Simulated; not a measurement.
**Collinear magnetic orders of La2MgIrO6**

Aim: find out whether La2MgIrO6 carries moments, and which collinear order costs least.

Program: an electronic-structure code. Level of theory: PBEsol with U = 2 eV on Ir d; plane-wave spin-polarised DFT, collinear, default PAW files, self-consistent single point. Results are calculated unless marked as measured.

## (1) Set-up

It takes space group P2_1/c (No. 14, monoclinic). The conventional cell has a = 5.598 Å, b = 5.718 Å, c = 9.729 Å, α = 90.00°, β = 125.06°, γ = 90.00°. Nearest to La lie 8 O at 2.41 to 2.81 Å. Nearest to Mg lie 6 O at 2.07 to 2.09 Å. Nearest to Ir lie 6 O at 2.04 to 2.05 Å. Nearest to O lie 1 Ir at 2.04 Å and 1 Mg at 2.07 Å and 2 La at 2.41 to 2.51 Å. O has 1 Ir at 2.05 Å and 1 Mg at 2.08 Å and 3 La at 2.44 to 2.81 Å nearest. O has 1 Ir at 2.04 Å and 1 Mg at 2.09 Å and 3 La at 2.44 to 2.81 Å nearest. Farther neighbours and most contacts between anions are not listed.

## (2) Order 1, typed as ferro ++

A self-consistent run from these starting moments shows which magnetic state they lead to.

All moments start parallel, the simplest order.

input.yaml reads:

```yaml
crystal:
  lattice:
    - [5.598411, 0.0, 0.0]
    - [0.0, 5.717538, 0.0]
    - [-5.588133, 0.0, 7.963727]
  atoms:
    - { symbol: La, position: [0.738263, 0.548562, 0.249218] }
    - { symbol: La, position: [0.261737, 0.048562, 0.250782] }
    - { symbol: La, position: [0.738263, 0.951438, 0.749218] }
    - { symbol: La, position: [0.261737, 0.451438, 0.750782] }
    - { symbol: Mg, position: [0.5, 0.5, 0.5] }
    - { symbol: Mg, position: [0.5, 0.0, 0.0] }
    - { symbol: Ir, position: [0.0, 0.5, 0.0], spin: 1.0 }
    - { symbol: Ir, position: [0.0, 0.0, 0.5], spin: 1.0 }
    - { symbol: O, position: [0.8391, 0.522922, 0.751896] }
    - { symbol: O, position: [0.1609, 0.022922, 0.748104] }
    - { symbol: O, position: [0.1609, 0.477078, 0.248104] }
    - { symbol: O, position: [0.8391, 0.977078, 0.251896] }
    - { symbol: O, position: [0.661208, 0.794263, 0.452981] }
    - { symbol: O, position: [0.338792, 0.294263, 0.047019] }
    - { symbol: O, position: [0.338792, 0.205737, 0.547019] }
    - { symbol: O, position: [0.661208, 0.705737, 0.952981] }
    - { symbol: O, position: [0.750707, 0.210995, 0.952818] }
    - { symbol: O, position: [0.249293, 0.710995, 0.547182] }
    - { symbol: O, position: [0.249293, 0.789005, 0.047182] }
    - { symbol: O, position: [0.750707, 0.289005, 0.452818] }
magnetization:
  spin_polarized: true
kpoints:
  mp_grid: { grid: [6, 6, 4] }
hamiltonian:
  xc: pbesol
  hubbard:
    sites: [{ species: Ir, l: d, u_eff: 2.0 }]
    projectors: ortho-atomic
scf:
  occupations: { method: fermi_dirac, width: 0.02 }
checkpoint:
  write: ground.run
  compress: false
  write_wavefunctions: false
  write_every: 100000
```

Started as:

```console
dft run input.yaml --threads 32 --pin off --max-ram 92160MiB --backend cuda --events-out ev --progress --plain --runs-dir out --max-vram 78GiB
```

Numbers of over 12 decimals in the logs are rounded to 6 here.

What it wrote:

```text
Engine: dft, aarch64-unknown-linux-gnu
Pseudopotentials: kind: paw
Pseudopotential: La, paw, valence charge 11, recommended cutoff 420 eV (normal), La.paw
Pseudopotential: Mg, paw, valence charge 10, recommended cutoff 420 eV (normal), Mg.paw
Pseudopotential: Ir, paw, valence charge 17, recommended cutoff 420 eV (normal), Ir.paw
Pseudopotential: O, paw, valence charge 6, recommended cutoff 420 eV (normal), O.paw
Functional definition: PBEsol
  exchange = pbesol_x
  correlation = pbesol_c
concurrent solve slots: 28 of 32 are kept, ahead of what memory takes: no pass of the eigensolver takes more rounds on 28
[...]
Crystal: 20 atoms, lattice volume = 254.912 Å³
Basis set: ecut = 420 eV, 4981 PW (Γ)
Bands: 106, of which v1, the nominal top of the filled ones, is band 85 counted from 1 (84 counted from 0)
Symmetry: 4 space group operations
Space group: P21/c (ITA 14), of the structure as read, at distance tolerance 6.3e-5 Å
Magnetic group: BNS 14.75 (UNI 82), of the structure as read, at distance tolerance 6.3e-5 Å
k-points: 56 of 144
Non-local potential: La, projectors of the file, l = 0: 3, l = 1: 2, l = 2: 2, l = 3: 3
Non-local potential: Mg, projectors of the file, l = 0: 3, l = 1: 2, l = 2: 1
Non-local potential: Ir, projectors of the file, l = 0: 3, l = 1: 2, l = 2: 2, l = 3: 1
Non-local potential: O, projectors of the file, l = 0: 2, l = 1: 2, l = 2: 1
PAW form: soft (Blöchl's): semilocal exchange-correlation on the pseudo side does not see the compensation charge
PAW frozen core: La, regenerated for the run's functional, and the local potential with it (the file was generated under x = pbe(κ = 0.804, μ = 0.219515), c = pbe(β = 0.066725))
PAW frozen core: Mg, regenerated for the run's functional, and the local potential with it (the file was generated under x = pbe(κ = 0.804, μ = 0.219515), c = pbe(β = 0.066725))
PAW frozen core: Ir, regenerated for the run's functional, and the local potential with it (the file was generated under x = pbe(κ = 0.804, μ = 0.219515), c = pbe(β = 0.066725))
PAW frozen core: O, regenerated for the run's functional, and the local potential with it (the file was generated under x = pbe(κ = 0.804, μ = 0.219515), c = pbe(β = 0.066725))
PAW one-centre angular grid: La, 590 points (default); XC on 64 Gauss nodes
PAW one-centre angular grid: Mg, 110 points (default); XC on 64 Gauss nodes
PAW one-centre angular grid: Ir, 590 points (default); XC on 64 Gauss nodes
[...]
Initial density: superposition of atomic densities (chi_scale 0.1, normalization cell, long waves kept (reshape's long-wave potential 0.00 eV rms))
Starting moments: Σ|m| = 2 μB on 2 of 20 sites
Initial wavefunctions: pseudopotential atomic-orbital guess
[...]
Functional: x = pbesol(κ = 0.804, μ = 0.123457), c = pbesol(β = 0.046)
SCF iter   1: F=—  HF=-58818.910648 eV  |F-HF|=—  |Δ(HF+E_count)|=         —  Δρ=4.83e-2 (↑4.69e-2 ↓4.83e-2)  dr2=3.54e1  dr2_m=1.57e-1  M=2.000 μB ∫|m|=2.611 μB  β_m=1.00  ethr=3.10e-3  ⟨swp⟩=4.0  Hψ=38214  notcnv=0
preconditioner: auto → Kerker (q_TF=auto, 2.550 Å⁻¹)  [metal: Δε(μ)=0.002 eV  Ē_g=9.704 eV  σ=0.020 eV  W_gap=0.02  n_scr=66 (ndim 8)  ℏωp=26.5 eV  f_vac=0.000  D(μ)=14.32/eV (n_scr^D=128)]
spin=Collinear: Kerker preconditioning applied to the charge; magnetization (m = ρ↑ − ρ↓) channel mixes plain (no charge-response kernel on spin).
SCF iter   2: F=—  HF=-58815.767142 eV  |F-HF|=—  |Δ(HF+E_count)|=    3.14e0  Δρ=2.64e-2 (↑2.56e-2 ↓2.64e-2)  dr2=6.48e0  dr2_m=5.68e-2  M=2.000 μB ∫|m|=2.198 μB  β_m=0.30  ethr=3.10e-3  ⟨swp⟩=4.3  Hψ=25857  notcnv=0  defer=13
[...]
SCF iter   7: F=—  HF=-58815.199774 eV  |F-HF|=—  |Δ(HF+E_count)|=   3.19e-2  Δρ=1.98e-3 (↑8.26e-4 ↓1.98e-3)  dr2=6.28e-3  dr2_m=3.17e-3  M=2.000 μB ∫|m|=2.086 μB  β_m=0.30  ethr=1.94e-5  ⟨swp⟩=4.1  Hψ=15682  notcnv=0  defer=1781
Mixer restart at iter 7: flushing history
spin-set hold released at iteration 7 (site moments contracting): the magnetisation degrees of freedom join the quasi-Newton model from the next iteration; the mixer history was flushed
SCF iter   8: F=—  HF=-58816.048878 eV  |F-HF|=—  |Δ(HF+E_count)|=         —  Δρ=2.70e-2 (↑1.86e-3 ↓2.70e-2)  dr2=5.85e-1  dr2_m=4.26e-1  M=2.000 μB ∫|m|=2.075 μB  β_m=1.00  ethr=3.69e-6  ⟨swp⟩=1.8  Hψ=10944  notcnv=0  defer=1783
Mixer restart at iter 8: flushing history
SCF iter   9: F=—  HF=-58815.293168 eV  |F-HF|=—  |Δ(HF+E_count)|=   7.56e-1  Δρ=3.02e-3 (↑1.98e-3 ↓3.02e-3)  dr2=3.64e-2  dr2_m=3.30e-3  M=2.000 μB ∫|m|=2.082 μB  β_m=0.30  ethr=2.94e-5  ⟨swp⟩=5.3  Hψ=25545  notcnv=0  defer=1785
[...]
SCF iter  53: F=-58815.287681 eV  HF=-58815.287681 eV  |F-HF|=7.28e-12  |Δ(HF+E_count)|=   1.08e-8  Δρ=1.67e-6 (↑2.25e-7 ↓1.67e-6)  dr2=4.16e-9  dr2_m=1.62e-9  M=2.000 μB ∫|m|=2.086 μB  ethr=3.91e-12  ⟨swp⟩=1.5  Hψ=32044  notcnv=0
SCF 1 converged in 53 iterations: F = -58815.287681 eV  dr2 = 4.16e-9
  greatest PAW one-centre occupation: 1.000 electrons in one spin orbital (limit 2), on the Mg atom at site 5 (counted from 0), in its partial waves of l = 0
concurrent solve slots: 28 of 32 are kept, ahead of what memory takes: no pass of the eigensolver takes more rounds on 28
[...]
Starting moments: Σ|m| = 2 μB on 2 of 20 sites; this step starts from the density that it was given
[...]
SCF iter   1: F=—  HF=-58814.996490 eV  |F-HF|=—  |Δ(HF+E_count)|=         —  Δρ=2.01e-2 (↑1.54e-6 ↓2.01e-2)  dr2=4.56e-1  dr2_m=2.37e-1  M=2.000 μB ∫|m|=2.104 μB  ethr=5.88e-7  ⟨swp⟩=2.0  Hψ=84881  notcnv=0
preconditioner: auto → Resta (q_TF=auto, 2.550 Å⁻¹)  ε∞=6.3  [insulator: Δε(μ)=0.554 eV  Ē_g=11.572 eV  σ=0.020 eV  W_gap=1.00  n_scr=66 (ndim 8)  ℏωp=26.5 eV  f_vac=0.000  D(μ)=0.00/eV (n_scr^D=0)  ε∞_Penn≈6.3]
spin=Collinear: Resta preconditioning applied to the charge; magnetization (m = ρ↑ − ρ↓) channel mixes plain (no charge-response kernel on spin).
SCF iter   2: F=—  HF=-58815.292915 eV  |F-HF|=—  |Δ(HF+E_count)|=         —  Δρ=2.10e-3 (↑1.27e-3 ↓2.10e-3)  dr2=3.76e-2  dr2_m=6.63e-4  M=2.000 μB ∫|m|=2.084 μB  ethr=5.88e-7  ⟨swp⟩=1.5  Hψ=58273  notcnv=0
[...]
SCF iter   7: F=-58815.287681 eV  HF=-58815.287681 eV  |F-HF|=2.23e-9  |Δ(HF+E_count)|=  7.28e-12  Δρ=6.74e-7 (↑6.74e-7 ↓6.65e-7)  dr2=2.69e-9  dr2_m=1.39e-10  M=2.000 μB ∫|m|=2.086 μB  ethr=1.58e-12  ⟨swp⟩=2.0  Hψ=36873  notcnv=0
SCF 2 converged in 7 iterations: F = -58815.287681 eV  dr2 = 2.69e-9
an SCF from another whole filling of 2 corrected shells (4 electrons), with the run's symmetry operations kept, reached no lower state that the run goes on to. This is no proof of a minimum. Whole fillings of corrected shells: 1 of 1 tried, 0 with no close
[...]
Symmetry: 2 space group operations
k-points: 76 of 144
[...]
iter 1 solved again at ethr=2.44e-12 eV; its pass at ethr=5.88e-7 eV (dr2=4.15e-9 eV) is discarded
SCF iter   1: F=—  HF=-58815.287681 eV  |F-HF|=—  |Δ(HF+E_count)|=         —  Δρ=1.67e-6 (↑2.25e-7 ↓1.67e-6)  dr2=4.14e-9  dr2_m=1.62e-9  M=2.000 μB ∫|m|=2.086 μB  ethr=2.44e-12  ⟨swp⟩=1.0  Hψ=99727  notcnv=0
[...]
SCF iter   2: F=—  HF=-58815.287692 eV  |F-HF|=—  |Δ(HF+E_count)|=   1.09e-5  Δρ=1.61e-4 (↑9.52e-5 ↓1.61e-4)  dr2=1.44e-4  dr2_m=4.55e-6  M=2.000 μB ∫|m|=2.087 μB  ethr=5.88e-7  ⟨swp⟩=1.0  Hψ=46347  notcnv=0
SCF iter   3: F=—  HF=-58815.287680 eV  |F-HF|=—  |Δ(HF+E_count)|=   1.14e-5  Δρ=2.58e-5 (↑1.30e-5 ↓2.58e-5)  dr2=2.80e-6  dr2_m=2.09e-7  M=2.000 μB ∫|m|=2.086 μB  ethr=9.72e-8  ⟨swp⟩=1.0  Hψ=32834  notcnv=0
SCF iter   4: F=—  HF=-58815.287681 eV  |F-HF|=—  |Δ(HF+E_count)|=   5.41e-7  Δρ=1.55e-6 (↑1.55e-6 ↓1.50e-6)  dr2=3.97e-8  dr2_m=6.58e-10  M=2.000 μB ∫|m|=2.086 μB  ethr=5.88e-11  ⟨swp⟩=2.0  Hψ=44160  notcnv=0
SCF iter   5: F=-58815.287681 eV  HF=-58815.287681 eV  |F-HF|=1.96e-10  |Δ(HF+E_count)|=   6.59e-9  Δρ=2.12e-7 (↑2.12e-7 ↓1.27e-7)  dr2=2.37e-10  dr2_m=1.59e-11  M=2.000 μB ∫|m|=2.086 μB  ethr=2.46e-11  ⟨swp⟩=1.0  Hψ=38553  notcnv=0
an SCF along what the orbitals of the run's state read of its open shells (or to have them read: on a GPU, or by another smearing), with 2 of the crystal's symmetry operations given up (76 k-points in place of 56), reached no lower state that the run goes on to. This is no proof of a minimum
SCF converged after 53 iterations
Magnetization: 1.9999 μB (86.0000 up, 84.0000 down)
Absolute magnetization: 2.0906 μB (∫|ρ↑−ρ↓|, with the PAW one-centre terms)
Spin contamination: 0.0039 ħ² per cell (⟨S²⟩ above its minimum at these occupations)
Per-site moments (μB) at R_I (Å): [(0.00267021, 0.993006), (0.00267021, 0.993006), (0.00267021, 0.993006), (0.00267021, 0.993006), (0.000486117, 0.853607), (0.000486117, 0.853607), (0.439454, 0.840629), (0.439454, 0.840629), (0.066283, 0.841030), (0.066283, 0.841030), (0.066283, 0.841030), (0.066283, 0.841030), (0.032133, 0.844739), (0.032133, 0.844739), (0.032133, 0.844739), (0.03213342359 [...]
Free energy (F): -58815.287681 eV
Harris-Foulkes:  -58815.287681 eV  (|F-HF|=7.28e-12)
Internal energy: -58815.287383 eV  (E = F + TS)
E sigma→0 (E₀):  -58815.287532 eV
Entropy (-TS):   -0.000298 eV (-0.015 meV/atom)
Fermi energy:    11.971102 eV
--- Per-component energies (eV) ---
  E_band       = -1006.042278
  E_kinetic    = 4259.100819
  E_local      = -11425.886292  (includes V_loc(G=0)·N_el)
  E_nonlocal   = 1314.370578
  E_hartree    = 4225.737585
  E_xc         = -2019.920343
  E_vxc        = -2387.332605  (∫ρ·V_xc dr)
  E_hubbard    = 2.733457  (on-site DFT+U / exact-exchange correction)
  E_vhub       = -8.731480  (the Hubbard potential's part of the band-sum identity)
  E_paw        = -41882.043276  (= ΣΔE_a)
  E_vpaw       = -1209.067824  (= ΣTr[D̂ρ^β])
  E_aug_tail   = 0.029500  (compensation charges beyond the density's cutoff)
  E_ewald      = -13291.159196
  E_core_change = 1.749787  (= ΣΔE_core)
  E_smearing   = -0.000298  (= −TS)
  E_closure    = 0.000000  (closes the sum)
  Σ components = -58815.287681   (vs F -58815.287681, Δ=0.00e0)
Occupation matrices written to <dir>
```

Elapsed: 52 s, on 1 × NVIDIA GB200 with 32 threads of Arm Neoverse V2, shared host; peak memory 5.5 GiB.

Site moment by atom:

| atom | site moment (μB) |
| --- | --- |
| La1 | 0.003 |
| La2 | 0.003 |
| La3 | 0.003 |
| La4 | 0.003 |
| Mg5 | 0.000 |
| Mg6 | 0.000 |
| Ir7 | 0.439 |
| Ir8 | 0.439 |
| O9 | 0.066 |
| O10 | 0.066 |
| O11 | 0.066 |
| O12 | 0.066 |
| O13 | 0.032 |
| O14 | 0.032 |
| O15 | 0.032 |
| O16 | 0.032 |
| O17 | 0.072 |
| O18 | 0.072 |
| O19 | 0.072 |
| O20 | 0.072 |

The run ends ferromagnetic, with moments up to 0.439 μB.

[end of part 1 of 3]

[Logs and program files are shortened in this print: banners, set-up blocks, solver, clock and traceback lines can be left out without a mark of their own.]

[Logs are printed without paths, hosts, clocks, repeated set-up lines and the standing remarks that a program may print on its own settings, such as how far it seeks lower states.]

[Hosts, paths, dates, database ids (printed as entryN), source tags and the programs' standing remarks are cut or masked in the printed files.]

[Where a cell is said to come from a database of computed structures, the database is the Materials Project.]
